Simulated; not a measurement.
# The self-interstitial Ga_i (6-fold void) in GaN (P6_3mc) at charge +2, part 2 of 2

One charge state (+2) of a self-interstitial in GaN (P6_3mc), run in a cell of 72 host atoms with 1 Ga put in.

Plane-wave PAW DFT, r2SCAN and HSE06; relaxation and single points of a defect supercell at fixed charge in a uniform background.

So far: Starting point; Geometry, r2SCAN.

## (3) Single point

Level of this step: plane-wave PAW DFT, r2SCAN; single point of a supercell at fixed charge in a uniform background.

Defect states can disperse in a cell of this size, so the energy is taken again at a 2×2×2 shifted mesh, on the relaxed structure. This run also reports how far each state near the gap is spread, and the spin density at the nuclei.

The sampling is now a 2×2×2 shifted mesh.

Input file qp2_M1.semi/input.yaml:

```yaml
crystal:
  checkpoint: "../qp2_M1.relax.run"
  host: checkpoint
total_charge: 2
basis:
  ecutwfc: 500
  xc_grid: 2
hamiltonian:
  xc: r2scan
kpoints:
  mp_grid: { grid: [2, 2, 2], shift: [0.5, 0.5, 0.5] }
magnetization:
  spin_polarized: true
  initial_magnetization: 1
  spin_locking: { lock_magnetization: hard }
scf:
  occupations: { method: fixed }
  max_iter: 60
output:
  forces: true
  charged_corrections:
    epsilon: [5.84, 5.84, 6.02]
    static_epsilon: [10.1, 10.1, 11.18]
    defect_position: [0.72109, 0.775513, 0.34375]
  eigenvalues: true
  eigenstates: { localisation: true }
  efg: {}
checkpoint:
  read: "../qp2_M1.relax.run"
  write: "../qp2_M1.semi.run"
  compress: false
  write_wavefunctions: false
  write_every: 100000
```

The run is started by

```bash
$ dft run input.yaml --threads 32 --pin off --max-ram 84787MiB --backend cuda --events-out ev --progress --plain --runs-dir out --max-vram 78GiB
```

Numbers of over 12 decimals in the logs are rounded to 6 here.

The program printed:

```text
[...]
crystal.checkpoint: the structure is that of <dir>, a `relax` run, at its step 9: its result, under r2scan at a charge of 2 e; 73 atoms read, 0 with a starting moment; crystal.structure_sha256 for this input is
[...]
device memory: the entry about to start is reckoned to put 25.4 GiB on a device that reports 172.3 GiB free (of which the cap on the GPU budget leaves the run 78.0 GiB)
GPU FFT provider: cuFFT
GPU libraries: cuBLAS 13.8.1, cuFFT 12.4.0, cuSOLVER 12.3.2
GPU matrix products: emulated (plane waves: as basis.precision tells), large ones in fixed point in workspaces of 1.00 GiB
Crystal: 73 atoms, lattice volume = 818.710 Å³
Basis set: ecut = 500 eV, 20899 PW (Γ), exchange–correlation on 144×144×160 points (8 copies of the dense FFT grid, shifted against one another)
Bands: 403, of which v1, the nominal top of the filled ones, is band 330 counted from 1 (329 counted from 0)
Symmetry: 1 space group operations
[...]
k-points: 4 of 8 (time reversal used)
[...]
Stability of the state it starts from, as read at its close in the collinear treatment: not read, because the mixer in use, unlike msr1, does not test its closes by its own steps (another_mixer); its run was given moments
Starting moments: Σ|m| = 1 μB on 73 of 73 sites; this step starts from the density that it was given
[...]
GPU buffer pool allocated for 414720 grid points (all kernels)
GPU transforms: local potential: pruned to the plane-wave sphere, on 72×72×75; band sums: pruned to the plane-wave sphere, on 72×72×80
[...]
SCF iter   9: F=-154156.359318 eV  HF=-154156.359318 eV  |Δ(HF+E_count)|=   2.12e-8  Δρ=2.13e-6 (↑2.12e-6 ↓2.13e-6)  dr2=7.95e-8  dr2_τ=5.66e-10  dr2_m=3.92e-10  M=1.000 μB ∫|m|=1.221 μB  Hψ=14587
SCF 1 converged in 9 iterations: F = -154156.359318 eV  dr2 = 7.95e-8
[...]
this state was not tested for a lower state beside it, because the mixer in use, unlike msr1, does not test its closes by its own steps (another_mixer; see scf.mixing.algorithm and scf.lower_state_search)
SCF converged after 9 iterations
Magnetization: 1.0000 μB (330.0000 up, 329.0000 down)
Absolute magnetization: 1.1924 μB (∫|ρ↑−ρ↓|, with the PAW one-centre terms)
[...]
Per-site moments (μB) at R_I (Å): [(3.946318556232978e-6, 0.795795), (-2.2869894106856875e-5, 0.798908), (0.00248021, 0.800031), [... 6 left out ...]
Free energy (F): -154156.359318 eV
[...]
Internal energy: -154156.359318 eV  (E = F + TS)
E sigma→0 (E₀):  -154156.359318 eV
Fermi energy:    11.660709 (↑ 11.660709, ↓ 9.656514) eV
[...]
--- Forces (eV/Å), atoms counted from 1 ---
  atom   1  Ga    -0.01306904     0.00825704     0.01418403
  atom   2  Ga     0.01766560    -0.01446491     0.00658455
  [... 4 atoms left out ...]
  [... 67 more lines of this table ...]
  max |Σ_I F_I| component: 5.98e-3 eV/Å
--- PAW observables at the nuclei: V_zz in 10²¹ V/m², potentials from the cell's mean, atoms counted from 1 ---
  [...]
F Makov-Payne    = n/a  (the rows are of the electrons' constant alone; dft place-levels tells what screens the charge)
[...]
--- Band table (eV; the first three rows and the last of 8) ---
[...]
```

The job ended after 9.7 s (1 × NVIDIA GB200 with 32 threads of Arm Neoverse V2, shared host; peak memory 2.4 GiB).

Reading the cycles: dr2 is the Hartree energy of the density residual (eV), the measure of convergence; HF is the Harris–Foulkes estimate of the energy, which meets the free energy F at convergence.

Under r2SCAN at a 2×2×2 shifted mesh the largest force component on this structure is 0.09 eV/Å.

States next to the filling edge at the first k-point, on the run's own zero (eigenstates.tsv). The participation number counts the atoms that a state is spread over, of 73; bands count from 0.

| spin | band | energy (eV) | occupation | participation | largest share on | share |
| --- | --- | --- | --- | --- | --- | --- |
| down | 323 | 9.106 | 1.00 | 40.9 | N71 | 0.05 |
| down | 324 | 9.140 | 1.00 | 41.6 | N63 | 0.05 |
| down | 325 | 9.180 | 1.00 | 44.3 | N47 | 0.05 |
| down | 326 | 9.200 | 1.00 | 39.3 | N63 | 0.04 |
| down | 327 | 9.415 | 1.00 | 46.4 | N4 | 0.03 |
| down | 328 | 9.466 | 1.00 | 40.4 | N7 | 0.05 |
| down | 329 | 12.582 | 0.00 | 10.1 | Ga73 | 0.26 |
| down | 330 | 13.700 | 0.00 | 64.9 | Ga73 | 0.03 |
| down | 331 | 14.213 | 0.00 | 47.1 | N67 | 0.05 |
| down | 332 | 14.351 | 0.00 | 51.5 | N43 | 0.05 |
| down | 333 | 14.487 | 0.00 | 62.2 | Ga58 | 0.04 |
| up | 324 | 9.122 | 1.00 | 40.0 | N63 | 0.06 |
| up | 325 | 9.152 | 1.00 | 43.6 | N47 | 0.05 |
| up | 326 | 9.184 | 1.00 | 39.0 | N63 | 0.04 |
| up | 327 | 9.394 | 1.00 | 45.2 | N4 | 0.04 |
| up | 328 | 9.451 | 1.00 | 39.4 | N7 | 0.05 |
| up | 329 | 11.661 | 1.00 | 9.0 | Ga73 | 0.28 |
| up | 330 | 13.628 | 0.00 | 65.2 | N35 | 0.03 |
| up | 331 | 14.120 | 0.00 | 42.5 | Ga65 | 0.05 |
| up | 332 | 14.269 | 0.00 | 42.8 | N43 | 0.06 |
| up | 333 | 14.450 | 0.00 | 61.2 | Ga58 | 0.03 |
| up | 334 | 14.557 | 0.00 | 55.4 | N43 | 0.05 |

Under r2SCAN at the first k-point of a 2×2×2 shifted mesh, the highest filled state is spin up, spread over 9 of 73 atoms, and the lowest empty one, 0.92 eV above it, is spin down, spread over 10 of 73 atoms.

The largest moments in the atoms' spheres: Ga73 0.11, N60 0.07, N68 0.07, N36 0.07, N43 0.06, N67 0.06 μB.

Isotropic hyperfine couplings from the contact spin densities (Fermi contact term with core polarisation, no dipolar part), the largest:

| atom | isotope | distance from the centre (Å) | contact spin density (e/Å³) | A (MHz) |
| --- | --- | --- | --- | --- |
| Ga73 | 69Ga | 0.93 | 25.2 | 4021.2 |
| Ga26 | 69Ga | 4.87 | 0.700 | 111.7 |
| Ga18 | 69Ga | 3.73 | 0.694 | 110.6 |
| Ga42 | 69Ga | 3.72 | 0.692 | 110.4 |
| Ga33 | 69Ga | 3.04 | -0.525 | -83.6 |
| Ga65 | 69Ga | 2.04 | -0.525 | -83.6 |
| Ga41 | 69Ga | 2.03 | -0.516 | -82.3 |
| N43 | 14N | 1.87 | 0.738 | 35.4 |
| N67 | 14N | 1.88 | 0.736 | 35.2 |
| N35 | 14N | 2.89 | 0.734 | 35.1 |

## (4) Geometry, HSE06

A change of functional changes the forces, most of all where a carrier localises, so the structure is relaxed again under HSE06.

The sampling is now one point at (¼, ¼, ¼).

Input file qp2_M1.hrelax/input.yaml:

```yaml
crystal:
  checkpoint: "../qp2_M1.relax.run"
  host: checkpoint
total_charge: 2
basis:
  ecutwfc: 420
  xc_grid: 2
hamiltonian:
  xc: hse06
kpoints:
  mp_grid: { grid: [1, 1, 1], shift: [0.25, 0.25, 0.25] }
magnetization:
  spin_polarized: true
  initial_magnetization: 1
  spin_locking: { lock_magnetization: hard }
scf:
  occupations: { method: fixed }
  max_iter: 60
output:
  forces: true
  charged_corrections:
    epsilon: [5.84, 5.84, 6.02]
    static_epsilon: [10.1, 10.1, 11.18]
    defect_position: [0.72109, 0.775513, 0.34375]
relax:
  f_tol: 0.03
  max_steps: 40
  escape_saddle: false
checkpoint:
  write: "../qp2_M1.hrelax.run"
  compress: false
  write_wavefunctions: true
  write_every: 100000
```

The program printed:

```text
[...]
Warning: kpoints.mp_grid.shift: disabling space-group detection — at a shift other than 0 and half a step a hybrid functional's run that is held to the crystal's symmetry can end above its lowest state, and by default nothing tells of it, so the full k-mesh [...]
[...]
exact exchange: scf.exx.singularity resolves to wigner_seitz, which cuts the screened interaction at the faces of the exchange supercell's Wigner-Seitz cell, so that each pair interacts once, at the shortest of its separations (the periodic images that this [...]
[...]
davidson cushion auto → on  (no smearing: the cushion is to keep the highest requested band from converging to the state above it; pin scf.eigensolver.cushion to override)
[...]
Crystal: 73 atoms, lattice volume = 818.710 Å³
Basis set: ecut = 420 eV, 15995 PW (Γ), exchange–correlation on 128×128×144 points (8 copies of the dense FFT grid, shifted against one another)
[...]
Free energy (F): -153863.945399 eV
[...]
Internal energy: -153863.945399 eV  (E = F + TS)
E sigma→0 (E₀):  -153863.945399 eV
Fermi energy:    11.437211 (↑ 11.437211, ↓ 8.842960) eV
[...]
--- Forces (eV/Å), atoms counted from 1 ---
  atom   1  Ga     0.00030395    -0.00043635    -0.00311325
  atom   2  Ga     0.00042170    -0.00026747    -0.00528068
  [... 4 atoms left out ...]
  [... 67 more lines of this table ...]
  max |Σ_I F_I| component: 5.24e-3 eV/Å
[...]
--- Band table (eV) ---
[...]
guard bands above this table: 37 of the run's 403 bands. The solve was not asked for them (output.publish_guard_bands: true or output.eigenvalues: true publishes all)
--- Relaxed structure (3 steps of the walk, 3 accepted, 0 SCFs on fresh bases) ---
  F+E_penalty+E_count = -153863.94539916 eV   max|allowed force component| = 1.737e-2 eV/Å
  atoms:
    - { symbol: Ga, position: [0.222975, 0.113157, 0.248994] }
    - { symbol: Ga, position: [0.112198, 0.223957, 0.499948] }
    [... 4 atoms left out ...]
  [... 67 more lines of this table ...]
[key lines of the parts left out:]
Magnetization: 1.0000 μB (330.0000 up, 329.0000 down)
```

Run time: 27 s. Hardware: 1 × NVIDIA GB200 with 32 threads; peak memory 2.9 GiB.

Relaxation path:

| step | energy less that of the first step (eV) | largest force component (eV/Å) |
| --- | --- | --- |
| 1 | 0.0000 | 0.1430 |
| 2 | -0.0029 | 0.0581 |
| 3 | -0.0033 | 0.0174 |

The largest force component ends at 0.0174 eV/Å, within the tolerance of 0.03 eV/Å. The energy fell by 0.00 eV.

Neighbours of Ga73 at the end:

| atom | distance (Å) |
| --- | --- |
| N67 | 1.952 |
| N35 | 1.953 |
| N43 | 1.954 |
| Ga41 | 2.418 |
| Ga65 | 2.419 |
| Ga33 | 2.420 |
| Ga58 | 2.498 |
| Ga66 | 2.502 |
| Ga34 | 2.503 |

## (5) Levels and charges at this geometry

This run also reports how far each state near the gap is spread, and the spin density at the nuclei.

Input file qp2_M1.hyb/input.yaml:

```yaml
crystal:
  checkpoint: "../qp2_M1.hrelax.run"
  host: checkpoint
total_charge: 2
basis:
  ecutwfc: 420
  xc_grid: 2
hamiltonian:
  xc: hse06
kpoints:
  mp_grid: { grid: [1, 1, 1], shift: [0.25, 0.25, 0.25] }
magnetization:
  spin_polarized: true
  initial_magnetization: 1
  spin_locking: { lock_magnetization: hard }
scf:
  occupations: { method: fixed }
  max_iter: 60
output:
  forces: true
  charged_corrections:
    epsilon: [5.84, 5.84, 6.02]
    static_epsilon: [10.1, 10.1, 11.18]
    defect_position: [0.72109, 0.775513, 0.34375]
  eigenvalues: true
  eigenstates: { localisation: true }
  efg: {}
checkpoint:
  read: "../qp2_M1.hrelax.run"
  write: "../qp2_M1.hyb.run"
  compress: false
  write_wavefunctions: false
  write_every: 100000
```

The program printed:

```text
[...]
Crystal: 73 atoms, lattice volume = 818.710 Å³
Basis set: ecut = 420 eV, 15995 PW (Γ), exchange–correlation on 128×128×144 points (8 copies of the dense FFT grid, shifted against one another)
Bands: 403, of which v1, the nominal top of the filled ones, is band 330 counted from 1 (329 counted from 0)
Symmetry: 1 space group operations
k-points: 1
[...]
Exchange kernel: α = 0.2500, screened, ω = 0.2079 Å⁻¹, Wigner–Seitz truncation, v(0) = 874.3708 eV·Å³, q-mesh 1×1×1, nearest image of the exchange supercell L = 9.55 Å, pair-density grid 45×45×50, without the augmentation charges, whose exchange is taken in [...]
Frozen-core exchange: fock
[...]
SCF iter   2: F=-153863.945399 eV  HF=-153863.945399 eV  |Δ(HF+E_count)|=   3.65e-8  Δρ=6.38e-7 (↑5.89e-7 ↓6.38e-7)  dr2=1.12e-8  dr2_m=8.59e-10  M=1.000 μB ∫|m|=1.206 μB  Hψ=1983
[...]
SCF 2 converged in 4 iterations: F = -153863.945399 eV  dr2 = 1.56e-10
[...]
Magnetization: 1.0000 μB (330.0000 up, 329.0000 down)
Absolute magnetization: 1.1753 μB (∫|ρ↑−ρ↓|, with the PAW one-centre terms)
[...]
Per-site moments (μB) at R_I (Å): [(5.105717707316181e-6, 0.795616), (-7.231621933714377e-5, 0.798792), (0.00430052, 0.800104), [... 6 left out ...]
Free energy (F): -153863.945399 eV
[...]
Internal energy: -153863.945399 eV  (E = F + TS)
E sigma→0 (E₀):  -153863.945399 eV
Fermi energy:    11.437236 (↑ 11.437236, ↓ 8.842932) eV
[...]
--- Forces (eV/Å), atoms counted from 1 ---
  atom   1  Ga     0.00029560    -0.00033637    -0.00295198
  atom   2  Ga     0.00028413    -0.00031115    -0.00536897
  [... 4 atoms left out ...]
  [... 67 more lines of this table ...]
  max |Σ_I F_I| component: 6.43e-5 eV/Å
[...]
--- Band table (eV) ---
[...]
```

It took 16 s on 1 × NVIDIA GB200 with 32 threads; peak memory 3 GiB; 3.1 min of CPU time.

Under HSE06 at one point at (¼, ¼, ¼), the highest filled state is spin up, spread over 8 of 73 atoms, and the lowest empty one, 1.49 eV above it, is spin down, spread over 10 of 73 atoms.

The largest moments in the atoms' spheres: Ga73 0.12, N36 0.07, N68 0.07, N60 0.07, N67 0.06, N35 0.06 μB.

Isotropic hyperfine couplings from the contact spin densities (Fermi contact term with core polarisation, no dipolar part), the largest:

| atom | isotope | distance from the centre (Å) | contact spin density (e/Å³) | A (MHz) |
| --- | --- | --- | --- | --- |
| Ga73 | 69Ga | 0.93 | 25.9 | 4125.7 |
| Ga42 | 69Ga | 3.72 | 0.595 | 94.8 |
| Ga41 | 69Ga | 2.04 | -0.559 | -89.1 |
| Ga33 | 69Ga | 3.04 | -0.477 | -76.0 |
| Ga65 | 69Ga | 2.05 | -0.474 | -75.6 |

## (6) What came out

- charge: +2
- total moment: 1.00 μB, locked in the input
- energy gained in the first finished relaxation of this state as set up: 11.12 eV, from the start as set up
- largest displacement from the places given at the start (HSE06): 0.94 Å, counted against the far atoms
- neighbours of Ga73 (HSE06): N 1.95, N 1.95, N 1.95, Ga 2.42, Ga 2.42, Ga 2.42 Å
- highest filled state at the first k-point (r2SCAN, 2×2×2 shifted mesh): spin up, spread over 9 of 73 atoms
- lowest empty state at the first k-point (r2SCAN, 2×2×2 shifted mesh): 0.92 eV above it, spin down, spread over 10 of 73 atoms
- largest moment in an atom's sphere (r2SCAN, 2×2×2 shifted mesh): 0.11 μB on Ga73, 0.9 Å from the centre
- largest contact hyperfine coupling (r2SCAN, 2×2×2 shifted mesh): 4021 MHz (69Ga, Ga73)
- highest filled state at the first k-point (HSE06, one point at (¼, ¼, ¼)): spin up, spread over 8 of 73 atoms
- lowest empty state at the first k-point (HSE06, one point at (¼, ¼, ¼)): 1.49 eV above it, spin down, spread over 10 of 73 atoms
- largest moment in an atom's sphere (HSE06, one point at (¼, ¼, ¼)): 0.12 μB on Ga73, 0.9 Å from the centre
- largest contact hyperfine coupling (HSE06, one point at (¼, ¼, ¼)): 4126 MHz (69Ga, Ga73)

What this shows: At charge +2 the cell relaxes by 11.12 eV from its start (a figure that depends in part on that start) in its first finished relaxation; after the last one (HSE06) atoms stand up to 0.94 Å from the places given at the start; at the first k-point (r2SCAN, 2×2×2 shifted mesh) the highest filled state is spread over 9 of 73 atoms and the lowest empty one lies 0.92 eV above it. The energy fell by 11.119 eV from the randomly displaced start; against the sites as typed, Ga73 ends farthest off, by 0.93 Å, once the mean shift is taken out. Ga73 ends 0.93 Å from where it was put, so the defect's name tells the start alone. Under HSE06, from the first step to the last the energy fell by 0.003 eV, and the largest move was 0.006 Å (Ga41 and 1 other atom alike). Limits (HSE06 results): one k-point off the zone centre stands for the whole zone.

[Logs are printed without paths, hosts, clocks, repeated set-up lines and the standing remarks that a program may print on its own settings, such as how far it seeks lower states.]

[Hosts, paths, dates, database ids (printed as entryN), source tags and the programs' standing remarks are cut or masked in the printed files.]

[A defect's name tells the site on which it was built; relaxed atoms can leave that site.]

[For some hosts the program warned that the k-mesh of the response run may be too coarse for force constants and the static dielectric constant; such warnings are not shown here.]
